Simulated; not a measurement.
## As_C (−1) in a 128-atom cell of C (Fd-3m)

How does the lattice of C (Fd-3m) respond to As_C at charge −1, and which states lie at the filling edge? The model is a cell of 128 host atoms with 1 C taken out and 1 As put in.

Main program and level: unnamed code; plane-wave PAW DFT, PBEsol; relaxation and single points of a defect supercell at fixed charge in a uniform background.

### Step 1. Set-up

The cell holds 128 atoms: 127 C and 1 As. Its edges and angles: a = 10.052 Å, b = 10.052 Å, c = 10.052 Å, α = 60.0°, β = 60.0°, γ = 60.0°. It derives from C (space group Fd-3m). Nearest the centre at fractional (0.500, 0.500, 0.500): As85 at 0.00 Å, C86 at 1.54 Å, C54 at 1.54 Å, C78 at 1.54 Å, C84 at 1.54 Å, C53 at 2.51 Å, C55 at 2.51 Å, C83 at 2.51 Å. The cell carries charge −1.

The host's dielectric constants go in as inputs: 5.87 for the electrons alone, 5.87 with the ions, from a response run on this crystal (DFPT, PBEsol) at that run's own cell.

The cell's shortest repeat is 10.1 Å.

### Step 2. Geometry, PBEsol

Each atom starts 0.05 Å or so off its site in a random direction: a symmetric start keeps its symmetry, and would miss off-centre moves and Jahn–Teller distortions. Forces are taken at one point at (¼, ¼, ¼). The cell holds 1 electron more than the neutral one, with a uniform background that keeps it neutral on the whole.

The input, qm1.relax/input.yaml:

```yaml
crystal:
  lattice:
    - [0.0, 7.10752372, 7.10752372]
    - [7.10752372, 0.0, 7.10752372]
    - [7.10752372, 7.10752372, 0.0]
  atoms:
    - { symbol: C, position: [0.0, 0.0, 0.0] }
    - { symbol: C, position: [0.0625, 0.0625, 0.0625] }
[... 19 atom lines left out ...]
    - { symbol: C, position: [0.0625, 0.5625, 0.5625] }
[... 1 atom line left out ...]
    - { symbol: C, position: [0.0625, 0.5625, 0.8125] }
[... 21 atom lines left out ...]
    - { symbol: C, position: [0.3125, 0.3125, 0.5625] }
    - { symbol: C, position: [0.25, 0.25, 0.75] }
    - { symbol: C, position: [0.3125, 0.3125, 0.8125] }
[... 3 atom lines left out ...]
    - { symbol: C, position: [0.3125, 0.5625, 0.3125] }
    - { symbol: C, position: [0.25, 0.5, 0.5] }
    - { symbol: C, position: [0.3125, 0.5625, 0.5625] }
    - { symbol: C, position: [0.25, 0.5, 0.75] }
    - { symbol: C, position: [0.3125, 0.5625, 0.8125] }
[... 2 atom lines left out ...]
    - { symbol: C, position: [0.25, 0.75, 0.25] }
    - { symbol: C, position: [0.3125, 0.8125, 0.3125] }
    - { symbol: C, position: [0.25, 0.75, 0.5] }
    - { symbol: C, position: [0.3125, 0.8125, 0.5625] }
    - { symbol: C, position: [0.25, 0.75, 0.75] }
[... 6 atom lines left out ...]
    - { symbol: C, position: [0.5625, 0.0625, 0.5625] }
[... 1 atom line left out ...]
    - { symbol: C, position: [0.5625, 0.0625, 0.8125] }
[... 3 atom lines left out ...]
    - { symbol: C, position: [0.5625, 0.3125, 0.3125] }
    - { symbol: C, position: [0.5, 0.25, 0.5] }
    - { symbol: C, position: [0.5625, 0.3125, 0.5625] }
    - { symbol: C, position: [0.5, 0.25, 0.75] }
    - { symbol: C, position: [0.5625, 0.3125, 0.8125] }
[... 1 atom line left out ...]
    - { symbol: C, position: [0.5625, 0.5625, 0.0625] }
    - { symbol: C, position: [0.5, 0.5, 0.25] }
    - { symbol: C, position: [0.5625, 0.5625, 0.3125] }
    - { symbol: As, position: [0.5, 0.5, 0.5] }
    - { symbol: C, position: [0.5625, 0.5625, 0.5625] }
    - { symbol: C, position: [0.5, 0.5, 0.75] }
    - { symbol: C, position: [0.5625, 0.5625, 0.8125] }
[... 1 atom line left out ...]
    - { symbol: C, position: [0.5625, 0.8125, 0.0625] }
    - { symbol: C, position: [0.5, 0.75, 0.25] }
    - { symbol: C, position: [0.5625, 0.8125, 0.3125] }
    - { symbol: C, position: [0.5, 0.75, 0.5] }
    - { symbol: C, position: [0.5625, 0.8125, 0.5625] }
[... 7 atom lines left out ...]
    - { symbol: C, position: [0.8125, 0.0625, 0.5625] }
[... 4 atom lines left out ...]
    - { symbol: C, position: [0.75, 0.25, 0.25] }
    - { symbol: C, position: [0.8125, 0.3125, 0.3125] }
    - { symbol: C, position: [0.75, 0.25, 0.5] }
    - { symbol: C, position: [0.8125, 0.3125, 0.5625] }
    - { symbol: C, position: [0.75, 0.25, 0.75] }
[... 2 atom lines left out ...]
    - { symbol: C, position: [0.8125, 0.5625, 0.0625] }
    - { symbol: C, position: [0.75, 0.5, 0.25] }
    - { symbol: C, position: [0.8125, 0.5625, 0.3125] }
    - { symbol: C, position: [0.75, 0.5, 0.5] }
[... 5 atom lines left out ...]
    - { symbol: C, position: [0.75, 0.75, 0.25] }
[... 4 atom lines left out ...]
    - { symbol: C, position: [0.8125, 0.8125, 0.8125] }
  host:
    repeats: [4, 4, 4]
    atoms:
      - { symbol: C, position: [0.0, 0.0, 0.0] }
      - { symbol: C, position: [0.25, 0.25, 0.25] }
total_charge: -1
basis:
  ecutwfc: 420
  xc_grid: 2
hamiltonian:
  xc: pbesol
  pseudopotentials: { kind: paw, paw: { folder: soft_1 }, xc_functional: pbe }
kpoints:
  mp_grid: { grid: [1, 1, 1], shift: [0.25, 0.25, 0.25] }
scf:
  occupations: { method: fixed }
  max_iter: 80
output:
  forces: true
  charged_corrections:
    epsilon: 5.87
    static_epsilon: 5.87
    defect_position: [0.5, 0.5, 0.5]
relax:
  f_tol: 0.02
  max_steps: 80
  random_displacement: { amplitude: 0.05, seed: 2109 }
checkpoint:
  write: "../qm1.relax.run"
  compress: false
  write_wavefunctions: true
  write_every: 100000
```

The run is started by

```console
> dft run input.yaml --threads 4 --pin off --max-ram 7536MiB --backend cpu --events-out ev --progress --plain --runs-dir out
```

Numbers of over 12 decimals in the logs are rounded to 6 here.

Log:

```text
[... repeated set-up lines and file paths are left out, and long positions are rounded to six places ...]
Engine: dft, aarch64-unknown-linux-gnu
Pseudopotentials: kind: paw
Pseudopotential: C, paw, valence charge 4, recommended cutoff 420 eV (normal), soft_1/C.paw
Pseudopotential: As, paw, valence charge 15, recommended cutoff 420 eV (normal), soft_1/As.paw
Functional definition: PBEsol
  exchange = pbesol_x
  correlation = pbesol_c
Crystal: 128 atoms, lattice volume = 718.100 Å³
Basis set: ecut = 420 eV, 14163 PW (Γ), exchange–correlation on 144×144×144 points (8 copies of the dense FFT grid, shifted against one another)
Bands: 390, of which v1, the nominal top of the filled ones, is band 262 counted from 1 (261 counted from 0)
Symmetry: 1 space group operations
k-points: 1
Non-local potential: C, projectors of the file, l = 0: 2, l = 1: 2, l = 2: 1
Non-local potential: As, projectors of the file, l = 0: 2, l = 1: 2, l = 2: 3, l = 3: 1
PAW form: soft (Blöchl's): semilocal exchange-correlation on the pseudo side does not see the compensation charge
PAW frozen core: C, regenerated for the run's functional, and the local potential with it (the file was generated under x = pbe(κ = 0.804, μ = 0.219515), c = pbe(β = 0.066725))
PAW frozen core: As, regenerated for the run's functional, and the local potential with it (the file was generated under x = pbe(κ = 0.804, μ = 0.219515), c = pbe(β = 0.066725))
PAW one-centre angular grid: C, 110 points (default); XC on 64 Gauss nodes
PAW one-centre angular grid: As, 590 points (default); XC on 64 Gauss nodes
Initial density: superposition of atomic densities (chi_scale 0.1, normalization cell, long waves kept (reshape's long-wave potential 0.21 eV rms))
Initial wavefunctions: pseudopotential atomic-orbital guess
Functional: x = pbesol(κ = 0.804, μ = 0.123457), c = pbesol(β = 0.046)
SCF iter   1: F=—  HF=-36135.198228 eV  |F-HF|=—  |Δ(HF+E_count)|=         —  Δρ=1.43e-1  dr2=1.05e2  ethr=3.10e-3  ⟨swp⟩=4.0  Hψ=1317  notcnv=0  defer=120
preconditioner: auto → Resta (q_TF=auto, 2.589 Å⁻¹)  ε∞=4.3  [insulator: Δε(μ)=0.069 eV  Ē_g=17.255 eV  n_scr=180 (ndim 8)  ℏωp=31.4 eV  f_vac=0.000  ε∞_Penn≈4.3]
SCF iter   2: F=—  HF=-36106.742234 eV  |F-HF|=—  |Δ(HF+E_count)|=    2.85e1  Δρ=7.67e-2  dr2=3.06e1  ethr=3.10e-3  ⟨swp⟩=3.0  Hψ=669  notcnv=0  defer=120
SCF iter   3: F=—  HF=-36095.525904 eV  |F-HF|=—  |Δ(HF+E_count)|=    1.12e1  Δρ=1.42e-2  dr2=3.87e0  ethr=3.10e-3  ⟨swp⟩=3.0  Hψ=540  notcnv=0  defer=124
SCF iter   4: F=—  HF=-36094.990636 eV  |F-HF|=—  |Δ(HF+E_count)|=   5.35e-1  Δρ=5.09e-3  dr2=1.14e-1  ethr=7.39e-4  ⟨swp⟩=3.0  Hψ=666  notcnv=0  defer=126
SCF iter   5: F=—  HF=-36095.039345 eV  |F-HF|=—  |Δ(HF+E_count)|=   4.87e-2  Δρ=1.50e-3  dr2=1.14e-2  ethr=2.17e-5  ⟨swp⟩=3.0  Hψ=536  notcnv=0  defer=126
SCF iter   6: F=—  HF=-36095.043612 eV  |F-HF|=—  |Δ(HF+E_count)|=   4.27e-3  Δρ=2.77e-4  dr2=4.49e-4  ethr=2.18e-6  ⟨swp⟩=3.0  Hψ=535  notcnv=0  defer=126
SCF iter   7: F=—  HF=-36095.043155 eV  |F-HF|=—  |Δ(HF+E_count)|=   4.57e-4  Δρ=7.68e-5  dr2=4.12e-5  ethr=8.57e-8  ⟨swp⟩=2.0  Hψ=652  notcnv=0  defer=126
SCF iter   8: F=-36095.043159 eV  HF=-36095.043160 eV  |F-HF|=6.61e-7  |Δ(HF+E_count)|=   4.77e-6  Δρ=1.94e-5  dr2=2.31e-6  ethr=1.91e-9  ⟨swp⟩=4.0  Hψ=1025  notcnv=0
SCF 1 converged in 8 iterations: F = -36095.043159 eV  dr2 = 2.31e-6
  greatest PAW one-centre occupation: 1.000 electrons in one spin orbital (limit 2), on the As atom at site 84 (counted from 0), in its partial waves of l = 2
relax step   1: F+E_penalty+E_count = -36095.04315908 eV  Δ(F+E_penalty+E_count) = +0.000e0 eV  max|allowed force component| = 1.136e1 eV/Å  Δτ_max = 0.0000 Å  (8 SCF iters, dr2 threshold 1.00e-5 eV, accepted)
[... the SCF cycles and remarks between the steps are left out from here to the last step ...]
relax step   2: F+E_penalty+E_count = -36104.69537350 eV  Δ(F+E_penalty+E_count) = -9.652e0 eV  max|allowed force component| = 4.861e0 eV/Å  Δτ_max = 0.1321 Å  (6 SCF iters, dr2 threshold 1.00e-4 eV, accepted)
relax step   3: F+E_penalty+E_count = -36107.00378527 eV  Δ(F+E_penalty+E_count) = -2.308e0 eV  max|allowed force component| = 6.598e-1 eV/Å  Δτ_max = 0.1022 Å  (6 SCF iters, dr2 threshold 1.00e-4 eV, accepted)
relax step   4: F+E_penalty+E_count = -36107.09212932 eV  Δ(F+E_penalty+E_count) = -8.834e-2 eV  max|allowed force component| = 1.078e0 eV/Å  Δτ_max = 0.0950 Å  (5 SCF iters, dr2 threshold 2.72e-5 eV, accepted)
relax step   5: F+E_penalty+E_count = -36107.17298995 eV  Δ(F+E_penalty+E_count) = -8.086e-2 eV  max|allowed force component| = 5.379e-1 eV/Å  Δτ_max = 0.0219 Å  (4 SCF iters, dr2 threshold 7.26e-5 eV, accepted)
relax step   6: F+E_penalty+E_count = -36106.71854618 eV  Δ(F+E_penalty+E_count) = +4.544e-1 eV  max|allowed force component| = 1.955e0 eV/Å  Δτ_max = 0.0929 Å  (5 SCF iters, dr2 threshold 7.20e-5 eV, rejected (line search))
relax step   7: F+E_penalty+E_count = -36107.20704771 eV  Δ(F+E_penalty+E_count) = -3.406e-2 eV  max|allowed force component| = 1.968e-1 eV/Å  Δτ_max = 0.0247 Å  (7 SCF iters, accepted)
relax step   8: F+E_penalty+E_count = -36107.21218105 eV  Δ(F+E_penalty+E_count) = -5.133e-3 eV  max|allowed force component| = 8.660e-2 eV/Å  Δτ_max = 0.0144 Å  (5 SCF iters, dr2 threshold 5.18e-6 eV, accepted)
relax step   9: F+E_penalty+E_count = -36107.21322537 eV  Δ(F+E_penalty+E_count) = -1.044e-3 eV  max|allowed force component| = 2.914e-2 eV/Å  Δτ_max = 0.0039 Å  (4 SCF iters, dr2 threshold 1.00e-6 eV, accepted)
relax step  10: F+E_penalty+E_count = -36107.21326801 eV  Δ(F+E_penalty+E_count) = -4.264e-5 eV  max|allowed force component| = 2.890e-2 eV/Å  Δτ_max = 0.0041 Å  (5 SCF iters, accepted)
SCF iter   1: F=—  HF=-36107.214203 eV  |F-HF|=—  |Δ(HF+E_count)|=         —  Δρ=1.33e-4  dr2=1.25e-4  ethr=2.16e-7  ⟨swp⟩=5.0  Hψ=732  notcnv=0  defer=126
SCF iter   2: F=—  HF=-36107.214161 eV  |F-HF|=—  |Δ(HF+E_count)|=   4.26e-5  Δρ=6.13e-5  dr2=1.58e-5  ethr=2.39e-8  ⟨swp⟩=2.0  Hψ=448  notcnv=0  defer=123
SCF iter   3: F=—  HF=-36107.213457 eV  |F-HF|=—  |Δ(HF+E_count)|=   7.04e-4  Δρ=1.59e-5  dr2=1.36e-6  ethr=3.02e-9  ⟨swp⟩=2.0  Hψ=529  notcnv=0  defer=123
SCF iter   4: F=-36107.213456 eV  HF=-36107.213456 eV  |F-HF|=3.34e-8  |Δ(HF+E_count)|=   3.29e-7  Δρ=3.28e-6  dr2=5.48e-8  ethr=1.91e-11  ⟨swp⟩=3.0  Hψ=1238  notcnv=0
SCF 11 converged in 4 iterations: F = -36107.213456 eV  dr2 = 5.48e-8
relax step  11: F+E_penalty+E_count = -36107.21345621 eV  Δ(F+E_penalty+E_count) = -1.882e-4 eV  max|allowed force component| = 6.853e-3 eV/Å  Δτ_max = 0.0015 Å  (4 SCF iters, accepted)
NSCF: frozen V_eff on 1 k-points
the band table was solved once a step of the walk had ended and its energy, with any forces and stress, was formed, with the checks that follow a solve (1802 applications of the Hamiltonian). They found nothing against the state; [...]
SCF converged after 4 iterations
Free energy (F): -36107.213456 eV
Harris-Foulkes:  -36107.213456 eV  (|F-HF|=3.34e-8)
Internal energy: -36107.213456 eV  (E = F + TS)
E sigma→0 (E₀):  -36107.213456 eV
Fermi energy:    17.907726 eV
--- Per-component energies (eV) ---
  E_band       = 2213.045791
  E_kinetic    = 11622.612877
  E_local      = -8988.738153  (includes V_loc(G=0)·N_el)
  E_nonlocal   = 2538.767223
  E_hartree    = 2867.173486
  E_xc         = -6127.406695
  E_vxc        = -7580.249795  (∫ρ·V_xc dr)
  E_paw        = -14180.403163  (= ΣΔE_a)
  E_vpaw       = -1113.702080  (= ΣTr[D̂ρ^β])
  E_aug_tail   = 0.002588  (compensation charges beyond the density's cutoff)
  E_ewald      = -23842.867812
  E_core_change = 3.646192  (= ΣΔE_core)
  E_smearing   = -0.000000  (= −TS)
  E_closure    = -0.000000  (closes the sum)
  E_deformation_potential = -22.092026  (in the stress; not in F)
  Σ components = -36107.213456   (vs F -36107.213456, Δ=0.00e0)
--- Forces (eV/Å), atoms counted from 1 ---
  atom   1  C     -0.00031193     0.00077869     0.00014111
  atom   2  C      0.00027116     0.00030307    -0.00040545
  [... 50 atoms left out ...]
  atom  53  C     -0.00606517    -0.00178473    -0.00147555
  atom  54  C     -0.00360607     0.00158735    -0.00014708
  atom  55  C      0.00318369    -0.00005063    -0.00173549
  [... 5 atoms left out ...]
  atom  61  C      0.00380460    -0.00205848     0.00050511
  [... 16 atoms left out ...]
  atom  78  C      0.00507943    -0.00217102     0.00087506
  atom  79  C      0.00111951    -0.00069590    -0.00138430
  [... 4 atoms left out ...]
  atom  84  C     -0.00263874    -0.00359385     0.00277133
  atom  85  As     0.00232570     0.00685377    -0.00433447
  atom  86  C     -0.00238191     0.00125923    -0.00058132
  atom  87  C      0.00247427    -0.00038113    -0.00030028
  [... 41 atoms left out ...]
  max |Σ_I F_I| component: 1.27e-4 eV/Å
--- Charged-cell corrections in eV (Makov–Payne, q = -1.000 e, ε = 5.870) ---
  F (periodic)     = -36107.213456  (uncorrected; the corrections below are reported, never added to it)
  E_corr1          = +0.395605  (monopole, q²α_M/2εL)
  F Makov-Payne    = -36106.817851  (F + E_corr1; no measured alignment; for a localised charge, not one spread in a band: unchecked)
  no potential alignment in this run, which stands beside a crystal: run the host's input off dft write-host-input, and read the two finished runs by dft place-levels (neither reads a slab, a wire or a sheet, whose cell leaves a vacuum)
--- Band table (eV) ---
  k-point 0: bands = ["-21.8927", "-21.8926", "-21.7702", "-21.7623", [... 382 left out ...] "24.6342", "24.7106", "24.7106", "24.7149"]
--- Relaxed structure (11 steps of the walk, 10 accepted, 0 SCFs on fresh bases) ---
  F+E_penalty+E_count = -36107.21345621 eV   max|allowed force component| = 6.853e-3 eV/Å
  atoms:
    - { symbol: C, position: [-0.000242, 7.82339386065295e-5, 0.000674] }
    - { symbol: C, position: [0.062404, 0.062722, 0.063316] }
    [... 50 atoms left out ...]
    - { symbol: C, position: [0.244364, 0.501466, 0.502066] }
    - { symbol: C, position: [0.278828, 0.575953, 0.576535] }
    - { symbol: C, position: [0.241394, 0.502974, 0.755936] }
    [... 5 atoms left out ...]
    - { symbol: C, position: [0.241394, 0.755345, 0.503568] }
    [... 16 atoms left out ...]
    - { symbol: C, position: [0.575639, 0.279144, 0.576522] }
    - { symbol: C, position: [0.502667, 0.241702, 0.755935] }
    [... 4 atoms left out ...]
    - { symbol: C, position: [0.575612, 0.575918, 0.279781] }
    - { symbol: As, position: [0.494559, 0.494887, 0.495477] }
    - { symbol: C, position: [0.568423, 0.568750, 0.569347] }
    - { symbol: C, position: [0.499706, 0.500018, 0.753703] }
    [... 41 atoms left out ...]
```

Elapsed: 2.5 min, on 4 threads of Arm Neoverse V1, shared host; peak memory 1.9 GiB; 9.4 min of CPU time.

Step by step:

```
step  energy less that of the first step (eV)  largest force component (eV/Å)
   1                                   0.0000                         11.3638
   2                                  -9.6522                          4.8613
   3                                 -11.9606                          0.6598
   4                                 -12.0490                          1.0780
   5                                 -12.1298                          0.5379
   6                                 -11.6754                          1.9550
   7                                 -12.1639                          0.1968
   8                                 -12.1690                          0.0866
   9                                 -12.1701                          0.0291
  10                                 -12.1701                          0.0289
  11                                 -12.1703                          0.0069
```

Relaxation step 6 was tried and not accepted.

The atoms that moved most (Å, from the sites as typed, ahead of the random displacement, the mean shift of all atoms taken out):

```
atom      dx      dy      dz  length
 C54   0.190  -0.143  -0.143   0.277
 C78  -0.143   0.190  -0.143   0.277
 C84  -0.143  -0.143   0.190   0.277
 C86   0.088   0.087   0.087   0.152
As85  -0.074  -0.074  -0.074   0.128
 C79  -0.022   0.058  -0.039   0.073
C109  -0.039   0.058  -0.022   0.073
 C61   0.058  -0.039  -0.022   0.073
```

The largest force component ends at 0.0069 eV/Å, within the tolerance of 0.02 eV/Å. The energy fell by 12.17 eV, counted from the randomly displaced start.

Neighbours of As85 at the end:

```
atom  distance (Å)
 C84         1.777
 C54         1.778
 C78         1.778
 C86         1.819
 C53         2.450
 C83         2.451
 C77         2.451
 C91         2.584
 C61         2.585
C115         2.585
 C55         2.585
 C79         2.585
C109         2.585
```

[end of part 1 of 2]

[Logs are printed without paths, hosts, clocks, repeated set-up lines and the standing remarks that a program may print on its own settings, such as how far it seeks lower states.]

[Hosts, paths, dates, database ids (printed as entryN), source tags and the programs' standing remarks are cut or masked in the printed files.]

[A defect's name tells the site on which it was built; relaxed atoms can leave that site.]

[For some hosts the program warned that the k-mesh of the response run may be too coarse for force constants and the static dielectric constant; such warnings are not shown here.]
